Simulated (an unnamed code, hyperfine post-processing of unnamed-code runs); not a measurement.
# LiNiPO4: paramagnetic NMR shifts, part 2 of 2

How far does Ni shift the 7Li, 31P and 17O resonances of LiNiPO4 at 320 K?

DFT, PBEsol+U, plane-wave PAW, default files, collinear spin, scalar-relativistic.

So far. Step 2 (The ferromagnetic state): Spin density in the bc plane of the conventional cell at fractional x = 0.000, with atoms of Ni and P and O and Li within 0.2 Å of it.

## (3) One ion reversed at a time

Above the ordering point the moments are not free: their couplings set the Weiss constant, which scales every shift. Reversing one ion measures these couplings, and shows at once how much of each shift that ion sends.

The input, input.yaml:

```yaml
crystal:
  lattice:
    - [4.9319924037, 0.0, 0.0]
    - [0.0, 6.194388, 0.0]
    - [-1.9466524174, 0.0, 4.5316506419]
  atoms:
    - { symbol: Ni, position: [0.514092871, 0.2500407907, 0.0141230842], spin: -1.7 }
    - { symbol: Ni, position: [0.514092871, 0.7499592093, 0.0141230842], spin: 1.7 }
    - { symbol: P, position: [0.8635127125, 0.0, 0.6649966612] }
    - { symbol: P, position: [0.1649936256, 0.5, 0.3635036529] }
    - { symbol: O, position: [0.2122093421, 0.0, 0.7783495964] }
    - { symbol: O, position: [0.7508477215, 0.0, 0.3163287866] }
    - { symbol: O, position: [0.2783016506, 0.5, 0.7122014616] }
    - { symbol: O, position: [0.8163315032, 0.5, 0.2507982897] }
    - { symbol: O, position: [0.7590310856, 0.7955354047, 0.7692370094] }
    - { symbol: O, position: [0.7590310856, 0.2044645953, 0.7692370094] }
    - { symbol: O, position: [0.2692399199, 0.2955357461, 0.2590219282] }
    - { symbol: O, position: [0.2692399199, 0.7044642539, 0.2590219282] }
    - { symbol: Li, position: [0.1838089818, 0.0, 0.3426523021] }
    - { symbol: Li, position: [0.8426877099, 0.5, 0.6838037059] }
magnetization:
  spin_polarized: true
kpoints:
  mp_grid: { grid: [5, 4, 5] }
scf:
  lower_state_search: "off"
  occupations: { method: fermi_dirac, width: 0.02 }
hamiltonian:
  xc: pbesol
  hubbard: [{ species: Ni, l: d, u_eff: 5 }]
output:
  efg:
    contact_densities: true
    quadrupole_moments_barn: { Ni: 0.162, O: -0.02558, Li: -0.0401 }
  forces: false
```

Run with:

```
> dft run input.yaml --threads 4 --pin off --max-ram 8192MiB --backend cpu --events-out ev --progress --plain --runs-dir out
```

Log:

```text
[a pick of lines, long numbers rounded; other set-up, energy and force rows are left out]
[...]
atom   1  Ni V_zz =    -4.069128   η = 0.0367   by run symmetry: allowed   C_q = -15.9394 MHz
[...]
atom   2  Ni V_zz =    -4.069167   η = 0.0367   by run symmetry: allowed   C_q = -15.9395 MHz
[...]
atom   3  P  V_zz =    -1.235504   η = 0.8967   by run symmetry: allowed
[...]
atom   4  P  V_zz =    -1.235834   η = 0.8966   by run symmetry: allowed
[...]
atom   5  O  V_zz =    +9.203366   η = 0.3923   by run symmetry: allowed   C_q = -5.6925 MHz
[...]
atom   6  O  V_zz =    +9.203615   η = 0.3893   by run symmetry: allowed   C_q = -5.6926 MHz
[...]
atom   7  O  V_zz =    +9.207032   η = 0.3918   by run symmetry: allowed   C_q = -5.6947 MHz
[...]
atom   8  O  V_zz =    +9.206212   η = 0.3892   by run symmetry: allowed   C_q = -5.6942 MHz
[...]
atom   9  O  V_zz =    +9.604668   η = 0.5124   by run symmetry: allowed   C_q = -5.9407 MHz
[...]
atom  10  O  V_zz =    +9.604671   η = 0.5124   by run symmetry: allowed   C_q = -5.9407 MHz
[...]
atom  11  O  V_zz =    +9.604794   η = 0.5126   by run symmetry: allowed   C_q = -5.9408 MHz
[...]
atom  12  O  V_zz =    +9.604789   η = 0.5126   by run symmetry: allowed   C_q = -5.9408 MHz
[...]
atom  13  Li V_zz =    -0.220046   η = 0.1047   by run symmetry: allowed   C_q = +0.2134 MHz
[...]
atom  14  Li V_zz =    -0.220234   η = 0.1040   by run symmetry: allowed   C_q = +0.2135 MHz
[...]
Occupation matrices written to <dir>
```

Elapsed: 59 s, on 4 threads of AMD EPYC 7R43, shared host; peak memory 1.1 GiB; 3.7 min of CPU time.

The parallel state has -17987.1355 eV at zero smearing. Each flip reverses one ion with all its periodic images. It gives an energy and, by half the change of the contact field, the share of that set of ions in each shift at 320 K (ppm; atoms of one site can get unlike shares):

| atom reversed | energy (eV) | change (meV) | Li | P | O(1) | O(2) |
| --- | --- | --- | --- | --- | --- | --- |
| Ni1 | -17987.1471 | -11.6 | -22 | 2850 | 9170 / 9180 / 9210 / 9220 | 441 / 442 / 9890 |

In mean-field theory Θ = ΔE (S + 1) / (6 S k_B): Θ = -45 K. Couplings between an ion and its own images are missing, but in this cell they lie beyond the nearest magnetic neighbours. Θ = 0 is used for the shifts.

## (4) Other levels of theory

Spin transfer to the ligands hangs on how far the functional delocalises the open shell, so other levels show how much the fields depend on it.

Contact fields (T) with all moments parallel; times on 4 threads of AMD EPYC 7R43, shared host. B3LYP ran on a 3×3×3 mesh, against 5×4×5 for the first row. Each level takes the cutoff that its files ask for.

| level | moment (μB) | time | Li | P | O(1) | O(2) |
| --- | --- | --- | --- | --- | --- | --- |
| PBEsol +U Ni 5 eV | 4.00 | 57 s | -0.0157 | 2.04 | 6.58 | 3.69 |
| PBEsol | 4.00 | 46 s | -0.0205 | 2.25 | 8.30 | 4.49 |
| r2SCAN +U Ni 1 eV | 4.00 | 94 s | -0.0295 | 1.99 | 7.67 | 4.16 |
| B3LYP | 4.00 | 1.8 min | -0.0242 | 1.79 | 7.67 | 4.24 |

## (5) From fields to shifts

The shift is δ = B · g μB (S + 1) / (3 k_B (T − Θ)) with g = 2; at 320 K and Θ = 0 K one tesla gives 2799 ppm. The anisotropy is a sum over point dipoles on the Ni ions, scaled alike; on atoms bound to Ni, spin in their own p shell adds an anisotropy that this leaves out.

| site | nucleus | δ_iso (ppm) | with the calculated Θ | reduced anisotropy (ppm) | asymmetry |
| --- | --- | --- | --- | --- | --- |
| Li | 7Li | -44 | -39 | -201 | 0.53 |
| P | 31P | 5700 | 5000 | -209 | 0.43 |
| O(1) | 17O | 18400 | 16200 | -983 | 0.05 |
| O(2) | 17O | 10300 | 9060 | 1150 | 0.02 |

The reduced anisotropy is δ_zz − δ_iso, with zz the principal value farthest from δ_iso. The Weiss constant adds its own doubt: exchange couplings from semilocal functionals with a U can miss even their sign, and a Θ lower by 100 K would lower every shift by 24 %.

## (6) A run that failed

One trial run was spoilt on purpose (too few bands).

input.yaml, as its differences from that of step 3:

```diff
@@ -6,4 +6,4 @@
   atoms:
-    - { symbol: Ni, position: [0.514092871, 0.2500407907, 0.0141230842], spin: -1.7 }
-    - { symbol: Ni, position: [0.514092871, 0.7499592093, 0.0141230842], spin: 1.7 }
+    - { symbol: Ni, position: [0.514092871, 0.2500407907, 0.0141230842], spin: 2.0 }
+    - { symbol: Ni, position: [0.514092871, 0.7499592093, 0.0141230842], spin: 2.0 }
     - { symbol: P, position: [0.8635127125, 0.0, 0.6649966612] }
@@ -26,3 +26,5 @@
   lower_state_search: "off"
-  occupations: { method: fermi_dirac, width: 0.02 }
+  occupations: { method: fermi_dirac, width: 0.3 }
+  n_extra_bands: 0
+  max_iter: 80
 hamiltonian:
@@ -34,2 +36,2 @@
     quadrupole_moments_barn: { Ni: 0.162, O: -0.02558, Li: -0.0401 }
-  forces: false
+  forces: true
```

Log:

```text
Error: inconsistent input (scf.n_extra_bands): n_bands = 50 cannot host the net starting moment |Σ_I m_I| = 4.0000 μB: with N_el = 100 the majority spin channel must hold (N_el + |M|)/2 = 52.0000 electrons at no more than one per band — at least 52 bands (50 bands cap the reachable moment at 2·n_bands − N_el = 0.0000 μB); raise scf.n_extra_bands until at least 52 bands are solved (omitted, it auto-derives to 70)
```

Elapsed: 0.19 s, on 4 threads; peak memory 0.1 GiB.

The program refused it. It gives no fields.

## (7) Summary of results

```yaml
spin_of_ni: 1.00
weiss_constant_mean_field_rough_not_used: -45 K
7li_contact_shift_at_320_k_theta_0_k: -44 ppm
31p_contact_shift_at_320_k_theta_0_k: 5700 ppm
17o_contact_shift_at_320_k_theta_0_k: 18400, 10300 ppm
```

At 320 K the Ni moments shift 7Li on Li by -44 ppm, 31P on P by 5700 ppm, 17O on O(1) by 18400 ppm and 17O on O(2) by 10300 ppm, scaled with a pure Curie law. No measured Weiss constant is at hand, and the one from single flips is too rough to scale with, so the shifts are given for a pure Curie law; each 30 K of Θ would move them by about 9 %. The calculated Θ of -45 K would multiply them by 0.88. Over the levels shown that keep the moment, the field at Li runs from -0.0295 T (r2SCAN +U Ni 1 eV) to -0.0157 T (PBEsol +U Ni 5 eV). 1 further run of this session (trial settings, or flips that did not finish) is not shown. The shift of Li is negative: the spin density at the nucleus is opposite to the Ni moments, the mark of spin polarisation outweighing delocalisation. All this holds only well above the ordering temperature and the strongest exchange, neither of which is computed. The orbital (chemical) shift and the pseudocontact shift from g anisotropy are not included. g = 2 is used; Ni²⁺ has g near 2.2, which would raise the shifts by about a tenth. For anions bound to the magnetic ion the point-dipole anisotropy lacks the spin in their own p orbitals, and their lines are broad and relax fast. The dipole sum is for a spherical crystallite; bulk susceptibility, which broadens real lines, and quadrupolar couplings are left out.

[Logs are printed without paths, hosts, clocks, repeated set-up lines and the standing remarks that a program may print on its own settings, such as how far it seeks lower states.]

[Hosts, paths, dates, database ids (printed as entryN), source tags and the programs' standing remarks are cut or masked in the printed files.]
